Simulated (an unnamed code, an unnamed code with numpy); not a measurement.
## BAs: gap shift against temperature, fitted and tested on a withheld row

System: BAs, 1 B and 1 As in the cell, space group F-43m. Cell as run: a = 3.378, b = 3.378, c = 3.378 Å, angles 60.0, 60.0, 60.0°, 2 atoms. From the study “Electron–phonon renormalisation of the gap of BAs”.

Method: DFT LDA, scalar-relativistic, plane waves, PAW (unnamed code). Settings shared by all rows: cutoff 420 eV. Spin–orbit coupling is left out, which can shift and split bands of the heavier elements. The cell is held at the given size, where this functional leaves a pressure of -3.9 GPa; gaps, masses and elastic constants belong to that cell.

Zone-centre optical modes alone, quadratic order.

Results; the value marked ? is withheld:

```
temperature (K)  gap shift (meV)
              0                ?
            100            -52.5
            200            -53.3
            300            -56.7
            400            -62.5
            600            -78.1
            800            -96.3
```

**Question.** Fit the rows given and predict the gap shift at temperature = 0 K.

**Law.** Each mode shifts a level in proportion to n + 1/2, with n its Bose–Einstein occupation. With one effective oscillator the shift is a straight line in n = 1/(exp(Θ/T) − 1); trying Θ in steps of 10 K on the rows given, the residuals are least at Θ = 970 K. In symbols, ΔE = c0 + c1 n, with gap shift in meV.

**Fit.** Least squares on 6 rows: the means are 0.1362 for n and -66.5667 for the value; the sums about the means are Sxx = 0.140505 and Sxy = -14.5409. So c1 = Sxy/Sxx = -103.491 and c0 = -66.5667 − c1 × 0.1362 = -52.471.

```
temperature (K)          n  computed     fit  computed − fit
            100   6.129e-5     -52.5  -52.48           -0.02
            200  0.0078901     -53.3  -53.29           -0.01
            300   0.041044     -56.7  -56.72            0.02
            400   0.097066     -62.5  -62.52            0.02
            600    0.24775     -78.1  -78.11            0.01
            800    0.42339     -96.3  -96.29           -0.01
```

With one oscillator the zero-point shift would be half of c1, -51.7 meV; the intercept gives -52.5 meV.

**Prediction.** At temperature = 0 K, n = 0, so the law predicts -52.47 meV. The computed value is -52.5 meV, within one unit of its last digit of the prediction. The row lies beyond the fitted rows, so this is an extrapolation. The miss is of the size of the rounding of the printed values.

Wall times in the study that this comes from, which may hold more runs than are used here (unnamed code, LDA, BAs, 2 atoms, cutoff 420 eV), all on 8 threads of Intel Xeon at 2.70GHz, shared host:

| run | k-mesh | dense mesh | runs | wall time |
| --- | --- | --- | --- | --- |
| SCF | 6×6×6 | – | 1 | 0.57 s |
| SCF | 10×10×10 | – | 1 | 0.83 s |
| SCF, dense-mesh levels and bands, from a saved state | 10×10×10 | 18×18×18 | 1 | 1.4 s |
| SCF and states at listed k-points, from a saved state | 10×10×10 | – | 4 | 0.8 to 1 s each |
| DFPT phonons | 10×10×10 | – | 1 | 13 s |
| SCF and states at listed k-points | 10×10×10 | – | 2 | 1.5 to 1.6 s each |

[Launcher and loader lines and one remark on files are left out of these logs.]

[Logs are printed without paths, hosts, clocks, repeated set-up lines and the standing remarks that a program may print on its own settings, such as how far it seeks lower states.]

[Hosts, paths, dates, database ids (printed as entryN), source tags and the programs' standing remarks are cut or masked in the printed files.]
